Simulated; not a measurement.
## Al_Ga in GaN (P6_3mc), charge +1

How does the lattice of GaN (P6_3mc) respond to Al_Ga at charge +1, and which states lie at the filling edge? The model is a cell of 72 host atoms with 1 Ga taken out and 1 Al put in.

Main program and level: unnamed code; plane-wave PAW DFT, r2SCAN; relaxation and single points of a defect supercell at fixed charge in a uniform background.

### Step 1. The structure

The cell holds 72 atoms: 35 Ga, 36 N and 1 Al. Cell: a = 9.550 Å, b = 9.550 Å, c = 10.368 Å, α = 90.0°, β = 90.0°, γ = 120.0°. It derives from GaN (space group P6_3mc). Nearest the centre at fractional (0.444, 0.556, 0.500): Al34 at 0.00 Å, N11 at 1.95 Å, N43 at 1.95 Å, N35 at 1.95 Å, N40 at 1.95 Å, Ga9 at 3.18 Å, Ga13 at 3.18 Å, Ga41 at 3.18 Å. The cell carries charge +1.

Structure file:

```xyz
72
Lattice="9.5498 0.0000 0.0000 -4.7749 8.2704 0.0000 0.0000 0.0000 10.3677" Properties=species:S:1:pos:R:3 pbc="T T T"
Ga    1.5916    0.9189    2.5873
Ga    0.0000    1.8379    5.1792
N     1.5916    0.9189    4.5405
N     0.0000    1.8379    1.9486
Ga    1.5916    0.9189    7.7711
Ga    0.0000    1.8379   10.3630
N     1.5916    0.9189    9.7243
N     0.0000    1.8379    7.1324
Ga    0.0000    3.6757    2.5873
Ga   -1.5916    4.5947    5.1792
N     0.0000    3.6757    4.5405
N    -1.5916    4.5947    1.9486
Ga    0.0000    3.6757    7.7711
Ga   -1.5916    4.5947   10.3630
N     0.0000    3.6757    9.7243
N    -1.5916    4.5947    7.1324
Ga   -1.5916    6.4325    2.5873
Ga   -3.1833    7.3515    5.1792
N    -1.5916    6.4325    4.5405
N    -3.1833    7.3515    1.9486
Ga   -1.5916    6.4325    7.7711
Ga   -3.1833    7.3515   10.3630
N    -1.5916    6.4325    9.7243
N    -3.1833    7.3515    7.1324
Ga    4.7749    0.9189    2.5873
Ga    3.1833    1.8379    5.1792
N     4.7749    0.9189    4.5405
N     3.1833    1.8379    1.9486
Ga    4.7749    0.9189    7.7711
Ga    3.1833    1.8379   10.3630
N     4.7749    0.9189    9.7243
N     3.1833    1.8379    7.1324
Ga    3.1833    3.6757    2.5873
Al    1.5916    4.5947    5.1792
N     3.1833    3.6757    4.5405
N     1.5916    4.5947    1.9486
Ga    3.1833    3.6757    7.7711
Ga    1.5916    4.5947   10.3630
N     3.1833    3.6757    9.7243
N     1.5916    4.5947    7.1324
Ga    1.5916    6.4325    2.5873
Ga    0.0000    7.3515    5.1792
N     1.5916    6.4325    4.5405
N     0.0000    7.3515    1.9486
Ga    1.5916    6.4325    7.7711
Ga    0.0000    7.3515   10.3630
N     1.5916    6.4325    9.7243
N     0.0000    7.3515    7.1324
Ga    7.9582    0.9189    2.5873
Ga    6.3665    1.8379    5.1792
N     7.9582    0.9189    4.5405
N     6.3665    1.8379    1.9486
Ga    7.9582    0.9189    7.7711
Ga    6.3665    1.8379   10.3630
N     7.9582    0.9189    9.7243
N     6.3665    1.8379    7.1324
Ga    6.3665    3.6757    2.5873
Ga    4.7749    4.5947    5.1792
N     6.3665    3.6757    4.5405
N     4.7749    4.5947    1.9486
Ga    6.3665    3.6757    7.7711
Ga    4.7749    4.5947   10.3630
N     6.3665    3.6757    9.7243
N     4.7749    4.5947    7.1324
Ga    4.7749    6.4325    2.5873
Ga    3.1833    7.3515    5.1792
N     4.7749    6.4325    4.5405
N     3.1833    7.3515    1.9486
Ga    4.7749    6.4325    7.7711
Ga    3.1833    7.3515   10.3630
N     4.7749    6.4325    9.7243
N     3.1833    7.3515    7.1324
```

Known beforehand: the electronic dielectric constant, (5.83, 5.83, 6.02), and the static one, (10.10, 10.10, 11.19), computed on the host (DFPT, PBEsol, on the r2SCAN cell), and a cell off the functional's own equilibrium shifts the ionic part.

The cell's shortest repeat is 9.5 Å.

Spin is on, and the cell's moment is fixed at 1 μB.

### Step 2. Geometry, r2SCAN

Random displacements of about 0.05 Å break the site symmetry at the start, so that the relaxation can reach a distorted minimum if there is one. Forces are taken at one point at (¼, ¼, ¼). The cell holds 1 electron fewer than the neutral one, with a uniform background that keeps it neutral on the whole. The electron count is odd, so at least one spin is unpaired; this run locks the moment at 1 μB.

Contents of qp1_M1.relax/input.yaml:

```yaml
crystal:
  lattice:
    - [9.54981763, 0.0, 0.0]
    - [-4.77490882, 8.27038467, 0.0]
    - [0.0, 0.0, 10.36766323]
  atoms:
    - { symbol: Ga, position: [0.22222222, 0.11111111, 0.24955312] }
    - { symbol: Ga, position: [0.11111111, 0.22222222, 0.49955312] }
    - { symbol: "N", position: [0.22222222, 0.11111111, 0.43794688] }
    - { symbol: "N", position: [0.11111111, 0.22222222, 0.18794688] }
    - { symbol: Ga, position: [0.22222222, 0.11111111, 0.74955312] }
    - { symbol: Ga, position: [0.11111111, 0.22222222, 0.99955312] }
    - { symbol: "N", position: [0.22222222, 0.11111111, 0.93794688] }
    - { symbol: "N", position: [0.11111111, 0.22222222, 0.68794688] }
    - { symbol: Ga, position: [0.22222222, 0.44444444, 0.24955312] }
    - { symbol: Ga, position: [0.11111111, 0.55555556, 0.49955312] }
    - { symbol: "N", position: [0.22222222, 0.44444444, 0.43794688] }
    - { symbol: "N", position: [0.11111111, 0.55555556, 0.18794688] }
    - { symbol: Ga, position: [0.22222222, 0.44444444, 0.74955312] }
    - { symbol: Ga, position: [0.11111111, 0.55555556, 0.99955312] }
    - { symbol: "N", position: [0.22222222, 0.44444444, 0.93794688] }
    - { symbol: "N", position: [0.11111111, 0.55555556, 0.68794688] }
    - { symbol: Ga, position: [0.22222222, 0.77777778, 0.24955312] }
    - { symbol: Ga, position: [0.11111111, 0.88888889, 0.49955312] }
    - { symbol: "N", position: [0.22222222, 0.77777778, 0.43794688] }
    - { symbol: "N", position: [0.11111111, 0.88888889, 0.18794688] }
    - { symbol: Ga, position: [0.22222222, 0.77777778, 0.74955312] }
    - { symbol: Ga, position: [0.11111111, 0.88888889, 0.99955312] }
    - { symbol: "N", position: [0.22222222, 0.77777778, 0.93794688] }
    - { symbol: "N", position: [0.11111111, 0.88888889, 0.68794688] }
    - { symbol: Ga, position: [0.55555556, 0.11111111, 0.24955312] }
    - { symbol: Ga, position: [0.44444444, 0.22222222, 0.49955312] }
    - { symbol: "N", position: [0.55555556, 0.11111111, 0.43794688] }
    - { symbol: "N", position: [0.44444444, 0.22222222, 0.18794688] }
    - { symbol: Ga, position: [0.55555556, 0.11111111, 0.74955312] }
    - { symbol: Ga, position: [0.44444444, 0.22222222, 0.99955312] }
    - { symbol: "N", position: [0.55555556, 0.11111111, 0.93794688] }
    - { symbol: "N", position: [0.44444444, 0.22222222, 0.68794688] }
    - { symbol: Ga, position: [0.55555556, 0.44444444, 0.24955312] }
    - { symbol: Al, position: [0.44444444, 0.55555556, 0.49955312] }
    - { symbol: "N", position: [0.55555556, 0.44444444, 0.43794688] }
    - { symbol: "N", position: [0.44444444, 0.55555556, 0.18794688] }
    - { symbol: Ga, position: [0.55555556, 0.44444444, 0.74955312] }
    - { symbol: Ga, position: [0.44444444, 0.55555556, 0.99955312] }
    - { symbol: "N", position: [0.55555556, 0.44444444, 0.93794688] }
    - { symbol: "N", position: [0.44444444, 0.55555556, 0.68794688] }
    - { symbol: Ga, position: [0.55555556, 0.77777778, 0.24955312] }
    - { symbol: Ga, position: [0.44444444, 0.88888889, 0.49955312] }
    - { symbol: "N", position: [0.55555556, 0.77777778, 0.43794688] }
    - { symbol: "N", position: [0.44444444, 0.88888889, 0.18794688] }
    - { symbol: Ga, position: [0.55555556, 0.77777778, 0.74955312] }
    - { symbol: Ga, position: [0.44444444, 0.88888889, 0.99955312] }
    - { symbol: "N", position: [0.55555556, 0.77777778, 0.93794688] }
    - { symbol: "N", position: [0.44444444, 0.88888889, 0.68794688] }
    - { symbol: Ga, position: [0.88888889, 0.11111111, 0.24955312] }
    - { symbol: Ga, position: [0.77777778, 0.22222222, 0.49955312] }
    - { symbol: "N", position: [0.88888889, 0.11111111, 0.43794688] }
    - { symbol: "N", position: [0.77777778, 0.22222222, 0.18794688] }
    - { symbol: Ga, position: [0.88888889, 0.11111111, 0.74955312] }
    - { symbol: Ga, position: [0.77777778, 0.22222222, 0.99955312] }
    - { symbol: "N", position: [0.88888889, 0.11111111, 0.93794688] }
    - { symbol: "N", position: [0.77777778, 0.22222222, 0.68794688] }
    - { symbol: Ga, position: [0.88888889, 0.44444444, 0.24955312] }
    - { symbol: Ga, position: [0.77777778, 0.55555556, 0.49955312] }
    - { symbol: "N", position: [0.88888889, 0.44444444, 0.43794688] }
    - { symbol: "N", position: [0.77777778, 0.55555556, 0.18794688] }
    - { symbol: Ga, position: [0.88888889, 0.44444444, 0.74955312] }
    - { symbol: Ga, position: [0.77777778, 0.55555556, 0.99955312] }
    - { symbol: "N", position: [0.88888889, 0.44444444, 0.93794688] }
    - { symbol: "N", position: [0.77777778, 0.55555556, 0.68794688] }
    - { symbol: Ga, position: [0.88888889, 0.77777778, 0.24955312] }
    - { symbol: Ga, position: [0.77777778, 0.88888889, 0.49955312] }
    - { symbol: "N", position: [0.88888889, 0.77777778, 0.43794688] }
    - { symbol: "N", position: [0.77777778, 0.88888889, 0.18794688] }
    - { symbol: Ga, position: [0.88888889, 0.77777778, 0.74955312] }
    - { symbol: Ga, position: [0.77777778, 0.88888889, 0.99955312] }
    - { symbol: "N", position: [0.88888889, 0.77777778, 0.93794688] }
    - { symbol: "N", position: [0.77777778, 0.88888889, 0.68794688] }
  host:
    repeats: [3, 3, 2]
    atoms:
      - { symbol: Ga, position: [0.66666667, 0.33333333, 0.49910624] }
      - { symbol: Ga, position: [0.33333333, 0.66666667, 0.99910624] }
      - { symbol: "N", position: [0.66666667, 0.33333333, 0.87589376] }
      - { symbol: "N", position: [0.33333333, 0.66666667, 0.37589376] }
total_charge: 1
basis:
  ecutwfc: 500
  xc_grid: 2
hamiltonian:
  xc: r2scan
  pseudopotentials: { kind: paw, paw: { folder: soft_1 } }
kpoints:
  mp_grid: { grid: [1, 1, 1], shift: [0.25, 0.25, 0.25] }
magnetization:
  spin_polarized: true
  initial_magnetization: 1
  spin_locking: { lock_magnetization: hard }
scf:
  occupations: { method: fixed }
  max_iter: 100
output:
  forces: true
  charged_corrections:
    epsilon: [5.83, 5.83, 6.02]
    static_epsilon: [10.1, 10.1, 11.19]
    defect_position: [0.444444, 0.555556, 0.499553]
relax:
  f_tol: 0.02
  max_steps: 80
  random_displacement: { amplitude: 0.05, seed: 6162 }
checkpoint:
  write: "../qp1_M1.relax.run"
  compress: false
  write_wavefunctions: true
  write_every: 100000
```

On the command line:

```console
$ dft run input.yaml --threads 4 --pin off --max-ram 15073MiB --backend cpu --events-out ev --progress --plain --runs-dir out
```

Numbers of over 12 decimals in the logs are rounded to 6 here.

The log of the run:

```text
[... repeated set-up lines and file paths are left out, and long positions are rounded to six places ...]
Warning: This run holds its total moment fixed (magnetization.spin_locking.lock_magnetization: hard) and mixes its density by anderson or broyden (scf.mixing.algorithm, typed or taken by auto). [...]
Engine: dft, aarch64-unknown-linux-gnu
Pseudopotentials: kind: paw
Pseudopotential: Ga, paw, valence charge 13, recommended cutoff 500 eV (meta_gga), soft_1/Ga.paw
Pseudopotential: N, paw, valence charge 5, recommended cutoff 500 eV (meta_gga), soft_1/N.paw
Pseudopotential: Al, paw, valence charge 3, recommended cutoff 500 eV (meta_gga), soft_1/Al.paw
Functional definition: r2SCAN
  parameter k0 = 0.174
  parameter k1 = 0.065
  parameter a1 = 4.9479
  exchange = r2scan_x(k0 = k0, k1 = k1, a1 = a1)
  correlation = r2scan_c
Crystal: 72 atoms, lattice volume = 818.845 Å³
Basis set: ecut = 500 eV, 20899 PW (Γ), exchange–correlation on 144×144×160 points (8 copies of the dense FFT grid, shifted against one another)
Bands: 391, of which v1, the nominal top of the filled ones, is band 319 counted from 1 (318 counted from 0)
Symmetry: 1 space group operations
k-points: 1
Non-local potential: Ga, projectors of the file, l = 0: 2, l = 1: 2, l = 2: 3, l = 3: 1
Non-local potential: N, projectors of the file, l = 0: 2, l = 1: 2, l = 2: 1
Non-local potential: Al, projectors of the file, l = 0: 2, l = 1: 2, l = 2: 1
PAW form: soft (Blöchl's): semilocal exchange-correlation on the pseudo side does not see the compensation charge
PAW frozen core: Ga, regenerated for the run's functional (the file was generated under x = pbe(κ = 0.804, μ = 0.219515), c = pbe(β = 0.066725))
PAW frozen core: N, regenerated for the run's functional (the file was generated under x = pbe(κ = 0.804, μ = 0.219515), c = pbe(β = 0.066725))
PAW frozen core: Al, regenerated for the run's functional (the file was generated under x = pbe(κ = 0.804, μ = 0.219515), c = pbe(β = 0.066725))
PAW one-centre angular grid: Ga, 590 points (default); XC on 160 Gauss nodes
PAW one-centre angular grid: N, 302 points (default); XC on 160 Gauss nodes
PAW one-centre angular grid: Al, 302 points (default); XC on 160 Gauss nodes
Initial density: superposition of atomic densities (chi_scale 0.1, normalization cell, long waves kept (reshape's long-wave potential 0.09 eV rms))
Starting moments: Σ|m| = 1 μB on 72 of 72 sites
Initial wavefunctions: pseudopotential atomic-orbital guess
Functional: x = r2scan, c = r2scan; τ floored in thin density (d = 2e-4 eV/Å³)
SCF iter   1: F=—  HF=-147130.113392 eV  |F-HF|=—  |Δ(HF+E_count)|=         —  Δρ=6.00e-2 (↑5.96e-2 ↓6.00e-2)  dr2=9.09e1  dr2_τ=2.51e0  dr2_m=2.95e-2  M=1.000 μB ∫|m|=1.033 μB  β_m=1.20  ethr=3.10e-3  ⟨swp⟩=4.0  Hψ=2032  notcnv=0  defer=136
preconditioner: auto → Resta (q_TF=auto, 2.616 Å⁻¹)  ε∞=4.3  [insulator: Δε(μ)=0.024 eV  Ē_g=17.946 eV  n_scr=236 (ndim 8)  ℏωp=32.8 eV  f_vac=0.000  ε∞_Penn≈4.3]
spin=Collinear: Resta preconditioning applied to the charge; magnetization (m = ρ↑ − ρ↓) channel mixes plain (no charge-response kernel on spin).
SCF iter   2: F=—  HF=-147114.300323 eV  |F-HF|=—  |Δ(HF+E_count)|=    1.58e1  Δρ=3.82e-2 (↑3.82e-2 ↓3.77e-2)  dr2=3.28e1  dr2_τ=1.30e-1  dr2_m=9.24e-4  M=1.000 μB ∫|m|=1.221 μB  β_m=1.20  ethr=3.10e-3  ⟨swp⟩=2.0  Hψ=1494  notcnv=0  defer=136  κ⁻¹=1.0e0(r=1)
SCF iter   3: F=—  HF=-147111.284264 eV  |F-HF|=—  |Δ(HF+E_count)|=    3.02e0  Δρ=1.71e-2 (↑1.67e-2 ↓1.71e-2)  dr2=5.19e0  dr2_τ=3.05e-2  dr2_m=1.12e-3  M=1.000 μB ∫|m|=1.287 μB  β_m=1.20  ethr=3.10e-3  ⟨swp⟩=2.0  Hψ=1290  notcnv=0  defer=134  κ⁻¹=7.5e-2(r=2)
SCF iter   4: F=—  HF=-147111.093442 eV  |F-HF|=—  |Δ(HF+E_count)|=   1.91e-1  Δρ=9.20e-3 (↑9.20e-3 ↓9.06e-3)  dr2=1.58e0  dr2_τ=1.52e-2  dr2_m=2.07e-4  M=1.000 μB ∫|m|=1.254 μB  β_m=1.20  ethr=8.14e-4  ⟨swp⟩=2.0  Hψ=857  notcnv=0  defer=140  κ⁻¹=1.0e-2(r=3)
SCF iter   5: F=—  HF=-147110.986285 eV  |F-HF|=—  |Δ(HF+E_count)|=   1.07e-1  Δρ=2.55e-3 (↑2.55e-3 ↓2.29e-3)  dr2=8.54e-2  dr2_τ=5.90e-4  dr2_m=3.63e-4  M=1.000 μB ∫|m|=1.237 μB  β_m=1.20  ethr=2.48e-4  ⟨swp⟩=3.0  Hψ=1291  notcnv=0  defer=140  κ⁻¹=1.8e-4(r=4)
SCF iter   6: F=—  HF=-147111.035685 eV  |F-HF|=—  |Δ(HF+E_count)|=   4.94e-2  Δρ=1.75e-3 (↑1.45e-3 ↓1.75e-3)  dr2=3.66e-2  dr2_τ=1.80e-4  dr2_m=3.01e-4  M=1.000 μB ∫|m|=1.256 μB  β_m=1.20  ethr=1.34e-5  ⟨swp⟩=3.0  Hψ=1236  notcnv=0  defer=141  κ⁻¹=1.5e-4(r=5)
SCF iter   7: F=—  HF=-147111.055888 eV  |F-HF|=—  |Δ(HF+E_count)|=   2.02e-2  Δρ=3.76e-4 (↑3.76e-4 ↓3.26e-4)  dr2=2.63e-3  dr2_τ=2.72e-5  dr2_m=8.90e-5  M=1.000 μB ∫|m|=1.264 μB  β_m=1.20  ethr=5.75e-6  ⟨swp⟩=2.0  Hψ=1286  notcnv=0  defer=141  κ⁻¹=4.4e-5(r=6)
SCF iter   8: F=—  HF=-147111.056229 eV  |F-HF|=—  |Δ(HF+E_count)|=   3.40e-4  Δρ=1.77e-4 (↑1.77e-4 ↓1.68e-4)  dr2=3.97e-4  dr2_τ=6.71e-6  dr2_m=6.10e-6  M=1.000 μB ∫|m|=1.252 μB  β_m=1.20  ethr=4.13e-7  ⟨swp⟩=2.0  Hψ=1271  notcnv=0  defer=138  κ⁻¹=1.4e-5(r=7)
SCF iter   9: F=—  HF=-147111.056997 eV  |F-HF|=—  |Δ(HF+E_count)|=   7.68e-4  Δρ=1.06e-4 (↑9.91e-5 ↓1.06e-4)  dr2=1.29e-4  dr2_τ=1.75e-6  dr2_m=1.26e-6  M=1.000 μB ∫|m|=1.252 μB  β_m=1.20  ethr=6.23e-8  ⟨swp⟩=2.0  Hψ=1279  notcnv=0  defer=141  κ⁻¹=1.2e-6(r=8)
[...]
relax step   5: F+E_penalty+E_count = -147112.78955753 eV  Δ(F+E_penalty+E_count) = -6.413e-4 eV  max|allowed force component| = 4.739e-3 eV/Å  Δτ_max = 0.0033 Å  (8 SCF iters, accepted)
NSCF: frozen V_eff on 1 k-points
the band table was solved once a step of the walk had ended and its energy, with any forces and stress, was formed, with the checks that follow a solve (2953 applications of the Hamiltonian). They found nothing against the state; [...]
iter 1 solved again at ethr=2.10e-12 eV; its pass at ethr=3.10e-3 eV (dr2=1.34e-8 eV) is discarded
SCF iter   1: F=—  HF=-147112.789557 eV  |F-HF|=—  |Δ(HF+E_count)|=         —  Δρ=1.23e-6 (↑1.23e-6 ↓1.15e-6)  dr2=1.34e-8  dr2_τ=1.64e-10  dr2_m=4.66e-11  M=1.000 μB ∫|m|=1.255 μB  β_m=1.20  ethr=2.10e-12  ⟨swp⟩=2.0  Hψ=2729  notcnv=0
SCF iter   2: F=-147112.789558 eV  HF=-147112.789557 eV  |F-HF|=8.38e-8  |Δ(HF+E_count)|=   8.07e-8  Δρ=9.84e-7 (↑9.67e-7 ↓9.84e-7)  dr2=9.18e-9  dr2_τ=8.41e-11  dr2_m=2.69e-12  M=1.000 μB ∫|m|=1.255 μB  ethr=2.10e-12  ⟨swp⟩=2.0  Hψ=1427  notcnv=0
SCF 6 converged in 2 iterations: F = -147112.789558 eV  dr2 = 9.18e-9
NSCF: frozen V_eff on 1 k-points
the band table was solved once a step of the walk had ended and its energy, with any forces and stress, was formed, with the checks that follow a solve (2219 applications of the Hamiltonian). They found nothing against the state; [...]
SCF converged after 2 iterations
Stability not checked: this state was not tested for a lower state beside it, because the mixer in use, unlike msr1, does not test its closes by its own steps (another_mixer; see scf.mixing.algorithm and scf.lower_state_search)
Magnetization: 1.0000 μB (319.0000 up, 318.0000 down)
Absolute magnetization: 1.2560 μB (∫|ρ↑−ρ↓|, with the PAW one-centre terms)
Spin contamination: 0.0011 ħ² per cell (⟨S²⟩ above its minimum at these occupations)
Per-site moments (μB) at R_I (Å): [(0.00102349, 0.802387), (0.000886521, 0.804072), (0.024368, 0.802421), [... 69 left out ...]
Free energy (F): -147112.789558 eV
Harris-Foulkes:  -147112.789557 eV  (|F-HF|=8.38e-8)
Internal energy: -147112.789558 eV  (E = F + TS)
E sigma→0 (E₀):  -147112.789558 eV
Fermi energy:    8.988213 (↑ 8.971270, ↓ 8.988213) eV
--- Per-component energies (eV) ---
  E_band       = -568.003100
  E_kinetic    = 8550.677597
  E_local      = -50657.922256  (includes V_loc(G=0)·N_el)
  E_nonlocal   = -1813.465631
  E_hartree    = 31964.081488
  E_xc         = -4138.935399
  E_vxc        = -5001.319221  (∫ρ·V_xc dr)
  E_paw        = -75552.604377  (= ΣΔE_a)
  E_vpaw       = -15846.707673  (= ΣTr[D̂ρ^β])
  E_aug_tail   = 0.000817  (compensation charges beyond the density's cutoff)
  E_vtau       = 272.570460  (kinetic-family band-sum trace: ∫τ·v_τ [+ j·A + Jᵃ·Aᵃ] dr)
  E_ewald      = -55440.640069
  E_core_change = -23.981728  (= ΣΔE_core)
  E_smearing   = -0.000000  (= −TS)
  E_closure    = 0.000000  (closes the sum)
  E_deformation_potential = 18.028820  (in the stress; not in F)
  Σ components = -147112.789558   (vs F -147112.789558, Δ=0.00e0)
--- Forces (eV/Å), atoms counted from 1 ---
  atom   1  Ga    -0.00067508    -0.00040466    -0.00003326
  atom   2  Ga     0.00319870     0.00047024     0.00024433
  [... 6 atoms left out ...]
  atom   9  Ga     0.00095959    -0.00122622     0.00029724
  [... 1 atom left out ...]
  atom  11  N      0.00090857     0.00286214    -0.00156829
  [... 1 atom left out ...]
  atom  13  Ga     0.00114121    -0.00046629    -0.00038628
  [... 19 atoms left out ...]
  atom  33  Ga    -0.00064051    -0.00177886     0.00407400
  atom  34  Al    -0.00130306     0.00043468     0.00118879
  atom  35  N     -0.00051826    -0.00029907    -0.00179634
  [... 4 atoms left out ...]
  atom  40  N     -0.00046044     0.00239451    -0.00079478
  atom  41  Ga    -0.00110363    -0.00228957     0.00328532
  [... 1 atom left out ...]
  atom  43  N     -0.00138627     0.00156994    -0.00208112
  [... 1 atom left out ...]
  atom  45  Ga     0.00035337    -0.00294053    -0.00201984
  [... 27 atoms left out ...]
  max |Σ_I F_I| component: 6.04e-3 eV/Å
--- Charged-cell corrections in eV (Makov–Payne, q = +1.000 e, ε = [10.100, 10.100, 11.190]) ---
  F (periodic)     = -147112.789558  (uncorrected; the corrections below are reported, never added to it)
  E_corr1          = +0.209877  (monopole, q²α_M/2ε̄L, of the cell on which ε is isotropic)
  F Makov-Payne    = -147112.579681  (F + E_corr1; no measured alignment; for a localised charge, not one spread in a band: unchecked)
  no potential alignment in this run, which stands beside a crystal: run the host's input off dft write-host-input, and read the two finished runs by dft place-levels (neither reads a slab, a wire or a sheet, whose cell leaves a vacuum)
--- Band table (eV) ---
  k-point 0 ↑: bands = ["-7.2146", "-7.0067", "-6.9913", "-6.9289", [... 383 left out ...] "18.3900", "18.5269", "18.7611", "18.8177"]
  k-point 0 ↓: bands = ["-7.1786", "-6.9707", "-6.9551", "-6.8927", [... 383 left out ...] "18.4167", "18.5370", "18.7681", "18.8277"]
--- Relaxed structure (5 steps of the walk, 5 accepted, 0 SCFs on fresh bases) ---
  F+E_penalty+E_count = -147112.78955753 eV   max|allowed force component| = 4.739e-3 eV/Å
  atoms:
    - { symbol: Ga, position: [0.223400, 0.110701, 0.250352] }
    - { symbol: Ga, position: [0.112082, 0.223474, 0.500087] }
    [... 6 atoms left out ...]
    - { symbol: Ga, position: [0.223978, 0.444431, 0.251344] }
    [... 1 atom left out ...]
    - { symbol: N, position: [0.227984, 0.447526, 0.439977] }
    [... 1 atom left out ...]
    - { symbol: Ga, position: [0.224383, 0.444587, 0.749236] }
    [... 19 atoms left out ...]
    - { symbol: Ga, position: [0.556406, 0.444257, 0.251334] }
    - { symbol: Al, position: [0.444942, 0.555591, 0.499903] }
    - { symbol: N, position: [0.553499, 0.447020, 0.440053] }
    [... 4 atoms left out ...]
    - { symbol: N, position: [0.445418, 0.555202, 0.683556] }
    - { symbol: Ga, position: [0.556254, 0.776733, 0.251326] }
    [... 1 atom left out ...]
    - { symbol: N, position: [0.552999, 0.772543, 0.440002] }
    [... 1 atom left out ...]
    - { symbol: Ga, position: [0.556066, 0.776254, 0.749299] }
    [... 27 atoms left out ...]
```

Run time: 6.8 min. Hardware: 4 threads of Arm Neoverse V1, shared host; peak memory 4.9 GiB; 27 min of CPU time.

[end of part 1 of 2]

[Logs are printed without paths, hosts, clocks, repeated set-up lines and the standing remarks that a program may print on its own settings, such as how far it seeks lower states.]

[Hosts, paths, dates, database ids (printed as entryN), source tags and the programs' standing remarks are cut or masked in the printed files.]

[A defect's name tells the site on which it was built; relaxed atoms can leave that site.]

[For some hosts the program warned that the k-mesh of the response run may be too coarse for force constants and the static dielectric constant; such warnings are not shown here.]
